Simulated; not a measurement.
# YbSb (Fm-3m): phonons and vibrational spectra, part 2 of 3

Wanted: phonon frequencies of YbSb (Fm-3m) and what follows from them.

DFT PBEsol, scalar-relativistic, plane waves, PAW.

So far. Step 3 (Bringing the structure to rest): Little changed from the start: no atom moved by 0.005 Å and no cell edge by 0.1 %. The relaxed cell has a = 6.112 Å (conventional setting).

## Step 4: Relaxing to small forces for the phonons

Phonons need a cell at rest on their own settings, so the relaxation is repeated with tight tolerances on forces and stress on the k mesh and occupations of the first response run.

The input, input.yaml:

```yaml
crystal:
  lattice:
    - [0.0, 3.0561788913, 3.0561788913]
    - [3.0561788913, 0.0, 3.0561788913]
    - [3.0561788913, 3.0561788913, 0.0]
  atoms:
    - { symbol: Yb, position: [0.0, 0.0, 0.0] }
    - { symbol: Sb, position: [0.5, 0.5, 0.5] }
kpoints:
  mp_grid: { grid: [12, 12, 12] }
hamiltonian:
  xc: pbesol
scf:
  occupations: { method: methfessel_paxton, width: 0.2 }
output:
  forces: true
  stress: true
  eigenvalues: true
relax:
  adjacent_minimum: "off"
  f_tol: 0.001
  max_steps: 60
  cell: { stress_tol: 0.01 }
```

On the command line:

```console
> dft run input.yaml --threads 4 --pin off --max-ram 14336MiB --backend cpu --events-out ev --progress --plain --runs-dir out
```

Numbers of over 12 decimals in the logs are rounded to 6 here.

Output:

```text
[...]
Crystal: 2 atoms, lattice volume = 57.091 Å³
Basis set: ecut = 420 eV, 1139 PW (Γ), exchange–correlation on 60×60×60 points (8 copies of the dense FFT grid, shifted against one another)
Bands: 24, of which v1, the nominal top of the filled ones, is band 20 counted from 1 (19 counted from 0)
Symmetry: 48 space group operations
[...]
k-points: 72 of 1728
[...]
k-point 71: bands = [... 16 lower, 10.8765, 10.8765, 10.9445, 10.9675, 14.9677, 15.0185, 15.0185, 17.0568]
--- Relaxed structure (3 steps of the walk, 3 accepted, 1 SCFs on fresh bases) ---
[...]
cell:  # Å, volume = 56.8737 Å³
    - [0, 3.052300, 3.052300]
    - [3.052300, 0, 3.052300]
    - [3.052300, 3.052300, 0]
  atoms:
    - { symbol: Yb, position: [0, 0, 0] }
    - { symbol: Sb, position: [0.5, 0.5, 0.5] }
[key lines of the parts left out:]
SCF converged after 9 iterations
Free energy (F): -20086.283032 eV
Fermi energy:    11.111368 eV
P = ⅓ Tr σ = -0.0003 GPa (-0.003 kbar)
```

Elapsed: 4.5 s, on 4 threads of Intel Xeon Platinum 8488C (Sapphire Rapids), shared host; peak memory 0.5 GiB; 16 s of CPU time.

The steps of the relaxation:

| step | energy less that of the first step (eV) | largest force component (eV/Å) | pressure (GPa) | volume (Å³) |
| --- | --- | --- | --- | --- |
| 1 | 0.0000 | 0.0000 | -0.19 | 57.09 |
| 2 | -0.0002 | 0.0000 | 0.07 | 56.79 |
| 3 | -0.0002 | 0.0000 | 0.00 | 56.87 |
| 4* | -0.0001 | 0.0000 | 0.00 | 56.87 |

Relaxation steps marked * repeat the geometry before them on a plane-wave basis chosen anew for their cell, so energy and pressure can jump there.

The run keeps the 48 symmetry operations that it works with, so distortions that break them were not tested.

| conventional cell, symmetrised | before | after | change |
| --- | --- | --- | --- |
| a (Å) | 6.112 | 6.105 | -0.1 % |
| b (Å) | 6.112 | 6.105 | -0.1 % |
| c (Å) | 6.112 | 6.105 | -0.1 % |
| volume (Å³/atom) | 28.55 | 28.44 | -0.4 % |

Final coordinates:

```xyz
2
Lattice="0.0000 3.0523 3.0523 3.0523 0.0000 3.0523 3.0523 3.0523 0.0000" Properties=species:S:1:pos:R:3 pbc="T T T"
Yb    0.0000    0.0000    0.0000
Sb    3.0523    3.0523    3.0523
```

This step gave:

* pressure: -3.11e-4 GPa
* volume per atom: 28.44 Å³

The forces vanish by symmetry and the pressure is 0.000 GPa, within the tolerances set. The cell now holds 28.44 Å³/atom.

## Step 5: Modes at Γ

The zone centre comes first: it holds the modes that light can see, as far as symmetry allows. No field response is asked, since the mesh shows no gap.

input.yaml, the sections that differ from step 4:

```yaml
crystal:
  lattice:
    - [0.0, 3.0522995961, 3.0522995961]
    - [3.0522995961, 0.0, 3.0522995961]
    - [3.0522995961, 3.0522995961, 0.0]
  atoms:
    - { symbol: Yb, position: [0.0, 0.0, 0.0] }
    - { symbol: Sb, position: [0.5, 0.5, 0.5] }
output:
  eigenvalues: true
phonons:
  method: dfpt
# kpoints, hamiltonian, scf: as in step 4
# relax: removed
```

Output:

```text
[...]
Crystal: 2 atoms, lattice volume = 56.874 Å³
Basis set: ecut = 420 eV, 1139 PW (Γ), exchange–correlation on 60×60×60 points (8 copies of the dense FFT grid, shifted against one another)
Bands: 24, of which v1, the nominal top of the filled ones, is band 20 counted from 1 (19 counted from 0)
Symmetry: 48 space group operations
k-points: 163 of 1728 (irreducible under 8 space group operations, time reversal used)
[...]
SCF iter   1: F=—  HF=-20086.609516 eV  |F-HF|=—  |Δ(HF+E_count)|=         —  Δρ=8.33e-2  dr2=3.99e0  ethr=3.10e-3  ⟨swp⟩=4.9  Hψ=15850  notcnv=0
[...]
SCF iter  14: F=-20086.283032 eV  HF=-20086.283032 eV  |F-HF|=7.28e-12  |Δ(HF+E_count)|=  7.28e-12  S|Δr|=    0.00e0  Δρ=6.31e-8  dr2=1.05e-12  ethr=1.00e-12  ⟨swp⟩=6.5  Hψ=20028  notcnv=0
SCF 1 converged in 14 iterations: F = -20086.283032 eV  dr2 = 1.05e-12
[...]
DFPT response loops at Γ: preconditioner auto → Kerker (q_TF=auto, 2.562 Å⁻¹) (partly filled bands, converged f_vac=0.000); β = 1.00, the filter's whole step (`scf.mixing.beta` (0.50) is not read by the response loops under this deck's `scf.mixing.preconditioner`; to damp them name `kerker` or `kerker_dos`, under which they read `scf.mixing.beta`, and type it under 1.00, their step now; both keys bind the ground state too); Broyden in place of MSR1
SCF converged after 14 iterations
[...]
Free energy (F): -20086.283032 eV
[...]
Internal energy: -20086.385831 eV  (E = F + TS)
E sigma→0 (E₀):  -20086.308732 eV
Entropy (-TS):   0.102799 eV (51.399 meV/atom)
Fermi energy:    11.111367 eV
[...]
--- Band table (eV; the first three rows and the last of 163) ---
  k-point 0: bands = [... 16 lower, 10.9113, 12.8109, 12.8109, 12.8109, 13.7062, 13.7062, 13.7062, 14.6110]
  k-point 1: bands = [... 16 lower, 10.9114, 12.0647, 12.4144, 12.4144, 13.8792, 13.8792, 13.9583, 15.0567]
  k-point 2: bands = [... 16 lower, 10.9119, 11.2188, 11.8000, 11.8000, 14.0771, 14.1913, 14.1913, 16.0129]
  k-point 162: bands = [... 16 lower, 10.8765, 10.8765, 10.9445, 10.9675, 14.9677, 15.0185, 15.0185, 17.0568]
--- Phonons (Γ-DFPT): 2 representative perturbations + reference, on 163 of 1728 k-points (Σ response iterations 6) ---
  k mesh reduced under 8 symmetry operations, with k and −k counted as one. Each operation leaves every solved perturbation unchanged. A smaller set is not used because it would not reduce the number of displacements times k-points to solve
  ASR residual: 4.757e-5 → 0.000e0 eV/Å²; symmetrization residual: 3.221e-5 eV/Å²
  ASR residual per site (eV/Å²): 8.62e-7 4.76e-5
  Γ frequencies (cm⁻¹): 0.00 0.00 0.00 139.92 139.92 139.92
  non-analytic LO–TO correction: not included (Born effective charges unavailable; polar crystals: no LO–TO splitting at Γ)
```

The job ended after 13 s (4 threads; peak memory 1 GiB).

The column dr2 measures how far the density is from self-consistency, as an energy; F and HF (Harris–Foulkes) agree once it is small.

Numbers from this step:

```
sum-rule residual before enforcement                    : 4.76e-5 eV/Å²
point group                                             : m-3m
highest optical mode at the zone centre (no LO-TO term) : 139.9 cm⁻¹
lowest optical zone-centre mode                         : 139.9 cm⁻¹
```

Patterns of degenerate modes are one choice out of their space. Modes at Γ, with each element's share of the kinetic energy:

| mode | frequency (cm⁻¹) | symmetry | Yb % | Sb % |
| --- | --- | --- | --- | --- |
| 1 | 0.0 | acoustic | 59 | 41 |
| 2 | 0.0 | acoustic | 59 | 41 |
| 3 | 0.0 | acoustic | 59 | 41 |
| 4 | 139.9 | T1u | 41 | 59 |
| 5 | 139.9 | T1u | 41 | 59 |
| 6 | 139.9 | T1u | 41 | 59 |

Displacements in mode 6 (139.9 cm⁻¹), the largest set to 1:
```
Yb1  0.00  0.00 -0.70
Sb2  0.00  0.00  1.00
```

Before it was imposed, the acoustic sum rule was missed by 4.8e-5 eV/Å². Small misses are needed for a sound result but don't prove that mesh and cutoff are converged. The lowest optical mode is real, 140 cm⁻¹.

## Step 6: Response at finite wavevector

Stability and thermal properties need the whole zone. Linear response on a 4×4×4 q mesh gives force constants as far as a supercell of that size would.

input.yaml, as its differences from that of step 5:

```diff
@@ -18 +18,8 @@
   method: dfpt
+  qmesh: [4, 4, 4]
+  temperatures: { t_max: 1000, t_step: 50 }
+  qpath:
+    path:
+      - [[0.0, 0.0, 0.0], [0.5, 0.0, 0.5], [0.625, 0.25, 0.625]]
+      - [[0.375, 0.375, 0.75], [0.0, 0.0, 0.0], [0.5, 0.5, 0.5], [0.5, 0.25, 0.75], [0.5, 0.0, 0.5]]
+    npoints: 10
```

Output:

```text
[...]
Crystal: 2 atoms, lattice volume = 56.874 Å³
Basis set: ecut = 420 eV, 1139 PW (Γ), exchange–correlation on 60×60×60 points (8 copies of the dense FFT grid, shifted against one another)
Bands: 24, of which v1, the nominal top of the filled ones, is band 20 counted from 1 (19 counted from 0)
Symmetry: 48 space group operations
k-points: 72 of 1728
[...]
SCF iter   1: F=—  HF=-20086.609504 eV  |F-HF|=—  |Δ(HF+E_count)|=         —  Δρ=8.33e-2  dr2=3.99e0  ethr=3.10e-3  ⟨swp⟩=4.8  Hψ=7000  notcnv=0
[...]
SCF iter  14: F=-20086.283032 eV  HF=-20086.283032 eV  |F-HF|=7.28e-12  |Δ(HF+E_count)|=  3.64e-12  S|Δr|=    0.00e0  Δρ=7.65e-8  dr2=1.97e-12  ethr=1.00e-12  ⟨swp⟩=6.5  Hψ=8834  notcnv=0
SCF 1 converged in 14 iterations: F = -20086.283032 eV  dr2 = 1.97e-12
[...]
phonons: the bands overlap, so this run is a metal and interpolates without the dipole-dipole term. If the crystal is really an insulator or semiconductor, its LO-TO splitting is missing
NSCF: frozen V_eff on 72 k-points
WARN: eigensolver did not converge in 11 slots of this pass, the one above among them; of largest residual over every band (k=51): 1 band(s) unlocked (lowest unlocked band 23, counted from 0; max residual 6.87e-3 eV among the unlocked bands, 6.87e-3 eV over every band); of lowest unlocked band (k=4): band 23
[...]
DFPT response loops at q = (0, 0, 0) (fractional): preconditioner auto → Kerker (q_TF=auto, 2.562 Å⁻¹) (partly filled bands, converged f_vac=0.000); β = 1.00, the filter's whole step (`scf.mixing.beta` (0.50) is not read by the response loops under this deck's `scf.mixing.preconditioner`; to damp them name `kerker` or `kerker_dos`, under which they read `scf.mixing.beta`, and type it under 1.00, their step now; both keys bind the ground state too); Broyden in place of MSR1
[...]
SCF converged after 14 iterations
[...]
Free energy (F): -20086.283032 eV
[...]
Internal energy: -20086.385831 eV  (E = F + TS)
E sigma→0 (E₀):  -20086.308732 eV
Entropy (-TS):   0.102799 eV (51.399 meV/atom)
Fermi energy:    11.111367 eV
[...]
--- Band table (eV; the first three rows and the last of 72) ---
  k-point 0: bands = [... 16 lower, 10.9113, 12.8109, 12.8109, 12.8109, 13.7062, 13.7062, 13.7062, 14.6110]
  k-point 1: bands = [... 16 lower, 10.9114, 12.0647, 12.4144, 12.4144, 13.8792, 13.8792, 13.9583, 15.0567]
  k-point 2: bands = [... 16 lower, 10.9119, 11.2188, 11.8000, 11.8000, 14.0771, 14.1913, 14.1913, 16.0129]
  k-point 71: bands = [... 16 lower, 10.8765, 10.8765, 10.9445, 10.9675, 14.9677, 15.0185, 15.0185, 17.0568]
--- Phonons (Γ-DFPT): 2 representative perturbations + reference (Σ response iterations 6) ---
  ASR residual: 6.672e-5 → 0.000e0 eV/Å²; symmetrization residual: 2.575e-5 eV/Å²
  ASR residual per site (eV/Å²): 2.48e-5 6.67e-5
  Γ frequencies (cm⁻¹): 0.00 0.00 0.00 139.92 139.92 139.92
--- Phonons (arbitrary-q DFPT): 8 irreducible q on the 4×4×4 mesh ---
  q = [0.0000, 0.0000, 0.0000] (star 1, of the zone-centre solve; hermiticity 1.00e-5, symmetrization 5.56e-12): -0.00 -0.00 0.00 139.92 139.92 139.92
  q = [0.0000, 0.0000, 0.2500] (star 8, 2 solved perturbations on 936 of 1728 k-point pairs; hermiticity 1.05e-5, symmetrization 5.57e-12): 51.41 51.41 59.16 128.77 128.77 129.73
[...]
q = [0.0000, 0.2500, 0.2500] (star 6, 4 solved perturbations in 1608 linear systems a pass and spin channel, the states on 510 of 1728 k-point pairs; hermiticity 8.02e-6, symmetrization 9.36e-13): 23.93 23.93 92.66 104.62 140.38 140.38
[...]
sum rule: each row above includes the acoustic sum rule's correction from the zone centre's row sums; it moved no ω² by more than (0.39 cm⁻¹)²
  mesh force constants: q→R imaginary residual 6.49e-18; ASR residual 6.672e-5 → 0.000e0 eV/Å²; symmetrization residual 5.329e-15 eV/Å²
  interpolated dispersion: 62 rows × 6 modes
  density of states and harmonic sums: on the 20×20×20 q-mesh, interpolated from the force constants of a 4×4×4 supercell (no non-analytic term)
  largest difference from the sums on the solved wave vectors: F 1.59e-2 eV, S 1.99e-5 and C_V 4.01e-6 eV/K
  zero-point energy: 0.034650 eV/cell   skipped modes (ω ≤ 0): 3   left out of the sums: 6.25e-5 of the cell's modes: C_V's classical limit lies that fraction below 3 k_B per atom; for a crystal, a wire or a layer, F and S can be off by more, and a phonons.interpolated_qmesh denser along its periods is the remedy for the sampling
```

Run time: 7 min. Hardware: 4 threads; peak memory 5.6 GiB.

This step gave:

```
sum-rule residual before enforcement                    : 6.67e-5 eV/Å²
lowest frequency on the path                            : 0 cm⁻¹
highest frequency on the path or at a solved wavevector : 141.6 cm⁻¹
mean frequency                                          : 93.2 cm⁻¹
Debye temperature (second moment)                       : 186 K
logarithmic mean frequency                              : 83.9 cm⁻¹
lowest mode on the q mesh (acoustic modes at Γ apart)   : 23.93 cm⁻¹
zero-point energy per atom                              : 17.32 meV
heat capacity at 300 K                                  : 24.47 J/(mol atoms K)
vibrational entropy at 300 K                            : 47.88 J/(mol atoms K)
```

Frequencies (cm⁻¹) solved at each irreducible wavevector; negative means imaginary. Frequencies by wavevector, by row:

| q in reciprocal lattice units | star | mode 1 | mode 2 | mode 3 | mode 4 | mode 5 | mode 6 |
| --- | --- | --- | --- | --- | --- | --- | --- |
| 0 0 0 | 1 | 0 | 0 | 0 | 139.9 | 139.9 | 139.9 |
| 0 0 0.25 | 8 | 51.4 | 51.4 | 59.2 | 128.8 | 128.8 | 129.7 |
| 0 0 -0.5 | 4 | 88.9 | 88.9 | 98.5 | 104.5 | 104.5 | 105.5 |
| 0 0.25 0.25 | 6 | 23.9 | 23.9 | 92.7 | 104.6 | 140.4 | 140.4 |
| 0 0.25 -0.5 | 24 | 58.6 | 60.4 | 65.3 | 127.5 | 128.2 | 129.8 |
| 0 0.25 -0.25 | 12 | 32.8 | 89 | 95.4 | 102.5 | 104.8 | 140 |
| 0 -0.5 -0.5 | 3 | 38.5 | 38.5 | 48.1 | 139.6 | 139.6 | 141.6 |
| 0.25 -0.5 -0.25 | 6 | 40.3 | 40.3 | 91.5 | 100.2 | 139.9 | 139.9 |

(Part 2 of 3 ends here.)

[Logs are printed without paths, hosts, clocks, repeated set-up lines and the standing remarks that a program may print on its own settings, such as how far it seeks lower states.]

[Hosts, paths, dates, database ids (printed as entryN), source tags and the programs' standing remarks are cut or masked in the printed files.]
